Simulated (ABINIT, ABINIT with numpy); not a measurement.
# AlN (scaled on purpose to 0.96 of the tabulated volume): electron–phonon self-energy of the band edges in ABINIT, part 2 of 2

Aim: the zero-point and thermal shift of the gap of AlN (scaled on purpose to 0.96 of the tabulated volume) in non-adiabatic Allen–Heine–Cardona theory.

ABINIT 10.8.3; DFT LDA, scalar-relativistic, plane waves, PseudoDojo norm-conserving pseudopotentials.

So far. Step 6 (The electron–phonon self-energy, k-mesh 8×8×8, fine …): On the mass shell the zero-point shift moves by +194 meV from the mesh before. Step 7 (Self-energy, k-mesh 16×16×16, fine mesh 16×16×16): On the mass shell the zero-point shift moves by +66 meV from the mesh before.

### Step 9. Self-energy, k-mesh 24×24×24, fine mesh 24×24×24

A denser mesh for the sum, with the potentials interpolated from the coarse one.

Contents of eph_q24.abi:

```
# electron-phonon self-energy
optdriver 7
eph_task 4
getddb_filepath "merged_DDB"
getdvdb_filepath "merged_DVDB"
getwfk_filepath "nscf24_14o_WFK"
getpot_filepath "gso_POT"
ddb_ngqpt 4 4 4
eph_ngqpt_fine 24 24 24
eph_stern 1
eph_intmeth 1
zcut 0.01 eV
tmesh 0.0 100.0 9
gw_qprange 0
symsigma 1
eph_frohl_ntheta 12
nfreqsp 241
freqspmax 2.4 eV
prtphdos 0
mixprec 1
boxcutmin 1.1
tolwfr 1.0d-14

# basis, mesh and filling
ecut 42.0
ngkpt 24 24 24
nshiftk 1
shiftk 0.0 0.0 0.0
istwfk *1
occopt 1
nband 14
nstep 100
diemac 9.0
prtebands 0
prtgsr 0

# cell and atoms
acell 5.363716467 5.363716467 5.363716467
rprim 
    -0.7071067812 0.0 0.7071067812
    0.0 0.7071067812 0.7071067812
    -0.7071067812 0.7071067812 0.0
ntypat 2
znucl 13 7
natom 2
typat 1 2
xred 
    0.5 0.5 0.5
    0.0 0.0 0.0
pp_dirpath "./pseudo"
pseudos "Al.upf, N.upf"
```

Started as:

```sh
$ OMP_NUM_THREADS=1 mpirun -n 4 abinit eph_q24.abi > eph_q24.log
```

What it wrote:

```text
- input  file    -> eph_q24.abi
- output file    -> eph_q24.abo
- root for input  files -> eph_q24i
- root for output files -> eph_q24o

 Symmetries : space group Fm -3 m (#225); Bravais cF (face-center cubic)
================================================================================
 Values of the parameters that define the memory need of the present run
     intxc =       0    ionmov =       0      iscf =       7    lmnmax =       6
     lnmax =       6     mgfft =      18  mpssoang =       3    mqgrid =    3001
[...]
tolwfr      1.00000000E-14
            tmesh      0.00000000E+00  1.00000000E+02  9.00000000E+00
            typat      1  2
           xangst     -2.0070211415E+00  2.0070211415E+00  2.0070211415E+00
[...]
xcart     -3.7927202862E+00  3.7927202862E+00  3.7927202862E+00
                       0.0000000000E+00  0.0000000000E+00  0.0000000000E+00
             xred      5.0000000000E-01  5.0000000000E-01  5.0000000000E-01
                       0.0000000000E+00  0.0000000000E+00  0.0000000000E+00
             zcut      3.67493222E-04 Hartree
            znucl       13.00000    7.00000

================================================================================
```

Elapsed: 71 s, on 4 MPI ranks of Arm Neoverse V2, shared host; peak memory 0.15 GiB; 4.8 min of CPU time.

Bands 1 to 4 are filled; E_QP and Z are left blank where the level sits near a pole and the linearised equation fails. Self energy, by row:

```tsv
T (K)	k1	k2	k3	band	E_KS (eV)	E_QP (eV)	E_QP - E_KS (eV)	Re Sigma(E_KS) (eV)	Im Sigma(E_KS) (eV)	Z	Fan-Migdal (eV)	Debye-Waller (eV)
0	0	0	0	2	9.744	9.866	0.122	0.187	-0.005	0.653	-2.588	2.775
0	0	0	0	3	9.744	9.866	0.122	0.187	-0.005	0.653	-2.588	2.775
0	0	0	0	4	9.744	9.866	0.122	0.187	-0.005	0.653	-2.588	2.775
0	0	0	0	5	15.84	-	-	-0.294	-0.018	-	-0.631	0.337
300	0	0	0	2	9.744	9.869	0.125	0.198	-0.01	0.633	-3.366	3.565
300	0	0	0	3	9.744	9.869	0.125	0.198	-0.01	0.633	-3.366	3.565
300	0	0	0	4	9.744	9.869	0.125	0.198	-0.01	0.633	-3.366	3.565
300	0	0	0	5	15.84	-	-	-0.336	-0.022	-	-0.781	0.445
600	0	0	0	2	9.744	9.901	0.157	0.236	-0.033	0.665	-5.324	5.56
600	0	0	0	3	9.744	9.901	0.157	0.236	-0.033	0.665	-5.324	5.56
600	0	0	0	4	9.744	9.901	0.157	0.236	-0.033	0.665	-5.324	5.56
600	0	0	0	5	15.84	15.33	-0.506	-0.492	-0.046	1.029	-1.197	0.705
0	0.5	0.5	0	3	6.88	6.968	0.088	0.125	-0.164	0.702	-1.756	1.881
0	0.5	0.5	0	4	6.88	6.968	0.088	0.125	-0.164	0.702	-1.756	1.881
0	0.5	0.5	0	5	14.44	14.3	-0.137	-0.164	-0.002	0.84	-0.288	0.125
300	0.5	0.5	0	3	6.88	6.961	0.081	0.119	-0.186	0.681	-2.301	2.42
300	0.5	0.5	0	4	6.88	6.961	0.081	0.119	-0.186	0.681	-2.301	2.42
300	0.5	0.5	0	5	14.44	-	-	-0.18	-0.009	-	-0.371	0.192
600	0.5	0.5	0	3	6.88	-	-	0.113	-0.256	-	-3.664	3.777
600	0.5	0.5	0	4	6.88	-	-	0.113	-0.256	-	-3.664	3.777
600	0.5	0.5	0	5	14.44	-	-	-0.233	-0.066	-	-0.563	0.33
```

Non-adiabatic Allen-Heine-Cardona theory, fixed cell. Shift of the fundamental gap, on the mass shell against temperature:

```tsv
temperature (K)	shift of the fundamental gap, on the mass shell (meV)
0	-351
100	-352
200	-361
300	-378
400	-403
500	-434
600	-469
700	-507
800	-545
```

On the mass shell the zero-point shift moves by +10 meV from the mesh before.

### Step 10. Self-energy on 24×24×24, no Fröhlich term, k-mesh 24×24×24, fine mesh 24×24×24

eph_q24-nofrohl.abi, as its differences from eph_q24.abi of step 9:

```diff
@@ -15,3 +15,3 @@
 symsigma 1
-eph_frohl_ntheta 12
+eph_frohl_ntheta 0
 nfreqsp 241
```

Started as:

```sh
$ OMP_NUM_THREADS=1 mpirun -n 4 abinit eph_q24-nofrohl.abi > eph_q24-nofrohl.log
```

What it wrote:

```text
- input  file    -> eph_q24-nofrohl.abi
- output file    -> eph_q24-nofrohl.abo
- root for input  files -> eph_q24-nofrohli
- root for output files -> eph_q24-nofrohlo

 Symmetries : space group Fm -3 m (#225); Bravais cF (face-center cubic)
================================================================================
 Values of the parameters that define the memory need of the present run
     intxc =       0    ionmov =       0      iscf =       7    lmnmax =       6
     lnmax =       6     mgfft =      18  mpssoang =       3    mqgrid =    3001
[...]
tolwfr      1.00000000E-14
            tmesh      0.00000000E+00  1.00000000E+02  9.00000000E+00
            typat      1  2
           xangst     -2.0070211415E+00  2.0070211415E+00  2.0070211415E+00
[...]
xcart     -3.7927202862E+00  3.7927202862E+00  3.7927202862E+00
                       0.0000000000E+00  0.0000000000E+00  0.0000000000E+00
             xred      5.0000000000E-01  5.0000000000E-01  5.0000000000E-01
                       0.0000000000E+00  0.0000000000E+00  0.0000000000E+00
             zcut      3.67493222E-04 Hartree
            znucl       13.00000    7.00000

================================================================================
```

Elapsed: 71 s, on 4 MPI ranks; peak memory 0.15 GiB.

This step gave:

```
zero-point shift, linearised       : -197 meV
zero-point shift on the mass shell : -266 meV
valence shift                      : 145 meV, on the mass shell, 0 K
conduction shift                   : -121 meV, on the mass shell, 0 K
gap shift at 300 K                 : -294 meV
```

Bands 1 to 4 are filled; E_QP and Z are left blank where the level sits near a pole and the linearised equation fails. Self energy, by row:

```tsv
T (K)	k1	k2	k3	band	E_KS (eV)	E_QP (eV)	E_QP - E_KS (eV)	Re Sigma(E_KS) (eV)	Im Sigma(E_KS) (eV)	Z	Fan-Migdal (eV)	Debye-Waller (eV)
0	0	0	0	2	9.744	9.839	0.095	0.145	-0.005	0.653	-2.63	2.775
0	0	0	0	3	9.744	9.839	0.095	0.145	-0.005	0.653	-2.63	2.775
0	0	0	0	4	9.744	9.839	0.095	0.145	-0.005	0.653	-2.63	2.775
0	0	0	0	5	15.84	-	-	-0.252	-0.018	-	-0.589	0.337
300	0	0	0	2	9.744	9.843	0.099	0.156	-0.01	0.633	-3.408	3.565
300	0	0	0	3	9.744	9.843	0.099	0.156	-0.01	0.633	-3.408	3.565
300	0	0	0	4	9.744	9.843	0.099	0.156	-0.01	0.633	-3.408	3.565
300	0	0	0	5	15.84	-	-	-0.294	-0.022	-	-0.738	0.445
600	0	0	0	2	9.744	9.873	0.129	0.194	-0.033	0.665	-5.367	5.56
600	0	0	0	3	9.744	9.873	0.129	0.194	-0.033	0.665	-5.367	5.56
600	0	0	0	4	9.744	9.873	0.129	0.194	-0.033	0.665	-5.367	5.56
600	0	0	0	5	15.84	15.37	-0.463	-0.45	-0.046	1.029	-1.155	0.705
0	0.5	0.5	0	3	6.88	6.938	0.058	0.083	-0.164	0.702	-1.798	1.881
0	0.5	0.5	0	4	6.88	6.938	0.058	0.083	-0.164	0.702	-1.798	1.881
0	0.5	0.5	0	5	14.44	14.33	-0.102	-0.121	-0.002	0.84	-0.246	0.125
300	0.5	0.5	0	3	6.88	6.932	0.052	0.077	-0.186	0.681	-2.343	2.42
300	0.5	0.5	0	4	6.88	6.932	0.052	0.077	-0.186	0.681	-2.343	2.42
300	0.5	0.5	0	5	14.44	-	-	-0.138	-0.009	-	-0.329	0.192
600	0.5	0.5	0	3	6.88	-	-	0.071	-0.256	-	-3.706	3.777
600	0.5	0.5	0	4	6.88	-	-	0.071	-0.256	-	-3.706	3.777
600	0.5	0.5	0	5	14.44	-	-	-0.191	-0.066	-	-0.521	0.33
```

Non-adiabatic Allen-Heine-Cardona theory, fixed cell. Shift of the fundamental gap, on the mass shell against temperature:

```tsv
temperature (K)	shift of the fundamental gap, on the mass shell (meV)
0	-266
100	-268
200	-277
300	-294
400	-319
500	-350
600	-385
700	-422
800	-461
```

This run: without the analytic Froehlich term at the zone centre.

Side by side:

```tsv
quantity	this run	reference run on the same mesh	difference
zero-point shift on the mass shell (meV)	-266	-351	85
valence shift (meV, on the mass shell, 0 K)	145	187	-42
conduction shift (meV, on the mass shell, 0 K)	-121	-164	43
gap shift at 300 K (meV)	-294	-378	84
```

One result that differs is the conduction shift, -121 meV, on the mass shell, 0 K against -164 meV, on the mass shell, 0 K.

### Step 11. Convergence with the mesh

This step: DFT LDA, scalar-relativistic, plane waves, PseudoDojo norm-conserving pseudopotentials (ABINIT with numpy post-processing).

Hardware: a CPU of Arm Neoverse V2, shared host.

Fundamental gap on each mesh; potentials interpolated from the coarse mesh. Series, by row:

```tsv
mesh of the sum	Kohn-Sham gap (eV)	zero-point shift, linearised quasiparticle equation (meV)	zero-point shift on the mass shell (meV)	the same without the Froehlich term at the zone centre (meV)	shift at 300 K on the mass shell (meV)	CPU time with the phonons (s)
4x4x4	4.692	-588	-621	-114	-639	1315
8x8x8	4.692	-381	-427	-174	-452	1336
16x16x16	4.692	-287	-361	-234	-388	1449
24x24x24	4.692	-259	-351	-266	-378	1718
```

### Step 12. Results

| Property | Result |
| --- | --- |
| Kohn–Sham gap | 4.69 eV |
| zero-point shift of the gap, 4×4×4 wavevectors | -621 meV on the mass shell, -588 meV linearised |
| zero-point shift of the gap, 8×8×8 wavevectors | -427 meV on the mass shell, -381 meV linearised |
| zero-point shift of the gap, 16×16×16 wavevectors | -361 meV on the mass shell, -287 meV linearised |
| zero-point shift of the gap, 24×24×24 wavevectors | -351 meV on the mass shell, -259 meV linearised |
| shift at 300 K, densest mesh | -378 meV |

Zero-point motion shifts the gap of AlN (scaled on purpose to 0.96 of the tabulated volume) by -351 meV on the densest mesh, 7 % of the Kohn–Sham gap, and heating to 300 K adds -27 meV. The cell is of space group Fm-3m, at a pressure of -2 GPa at this level. On the densest mesh the valence top moves by +187 meV and the conduction bottom by -164 meV at 0 K. The last refinement of the mesh changed the shift by +10 meV, which is small against the shift. A quasiparticle weight far from one shows that the linearised equation is unreliable here; the on-shell value is the steadier one. The Fröhlich pole makes the plain sum converge as a + b/N at large N. The last two meshes, N = 16 and 24, extrapolate to a = -330 meV, against -351 meV with the analytic term on the densest mesh; coarser meshes do not yet follow the law. Without the analytic Fröhlich term at the zone centre the densest mesh gives -266 meV against -351 meV with it. The difference is the size of the analytic term on this mesh. Thermal expansion and anharmonic terms are left out, and cutoffs and meshes are modest. On the mass shell means the self-energy taken at the Kohn–Sham level; linearised means that value times the weight Z.

[Launcher and loader lines and one remark on files are left out of these logs.]

[Logs are printed without paths, hosts, clocks, repeated set-up lines and the standing remarks that a program may print on its own settings, such as how far it seeks lower states.]

[Hosts, paths, dates, database ids (printed as entryN), source tags and the programs' standing remarks are cut or masked in the printed files.]
